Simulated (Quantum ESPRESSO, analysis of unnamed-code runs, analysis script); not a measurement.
# Calculated records

### V_N in AlN (P6_3mc): levels at two cutoffs (Quantum ESPRESSO)

The cell holds 71 atoms: 36 Al and 35 N. Its edges and angles: a = 9.345 Å, b = 9.345 Å, c = 9.978 Å, α = 90.0°, β = 90.0°, γ = 120.0°. It derives from AlN (space group P6_3mc). Nearest the centre at fractional (0.556, 0.444, 0.440): Al57 at 2.07 Å, Al34 at 2.08 Å, Al26 at 2.08 Å, Al33 at 2.27 Å, N63 at 3.08 Å, N39 at 3.08 Å, N32 at 3.08 Å, N59 at 3.08 Å. The cell carries charge +2.

| Item | Value |
| --- | --- |
| method | Quantum ESPRESSO plane-wave DFT, PBEsol, GBRV 1.5 PBEsol potentials; relaxation of all atoms of a defect supercell at fixed charge in a uniform background (and 1 further level or step) |
| program | Quantum ESPRESSO 7.5 and analysis script |
| settings of one run | k points one point (1/4, 1/4, 1/4), cutoff 544.228 eV, 145 bands, potential files Al: al_pbesol_v1.uspp.F.UPF, N: n_pbesol_v1.2.uspp.F.UPF, valence Al: 3.0, N: 5.0 e, potential kinds Al: us, N: us, pp set GBRV 1.5 PBEsol, ecut scale 0.9, cell from relaxed with Quantum ESPRESSO at this level in an earlier run |
| cost | 6 runs, 49 min in all on 2 MPI ranks of Arm Neoverse V2, shared host (the runs of this entry) |
| notes | The cell carries charge +2 in a uniform background. The program’s warnings: the system is metallic, specify occupations. The cutoff of 40 Ry gives (+3/+2) at 0.08 and (+2/+1) at 0.15 eV from the valence top, in doubt (see the remarks), in a gap of 4.08 eV (charges +1 to +3 were run). What this leaves open: one k-point off the zone centre stands for the whole zone; PBEsol makes the gap too small and tends to spread out bound carriers. |
| difference in the gap | 0.037 eV |
| largest difference in a level | 0.007 eV |
| largest difference in a formation energy | 0.031 eV |

The corrected levels differ by at most 0.007 eV, at (+2/+1), the gaps by 0.037 eV and the formation energies by 0.031 eV. The cutoff of 27 Ry gives (+3/+2) at 0.08 and (+2/+1) at 0.15 eV from the valence top, in doubt (see the remarks), in a gap of 4.04 eV (charges +1 to +3 were run).

[Hosts, paths, dates, database ids (printed as entryN), source tags and the programs' standing remarks are cut or masked in the printed files.]
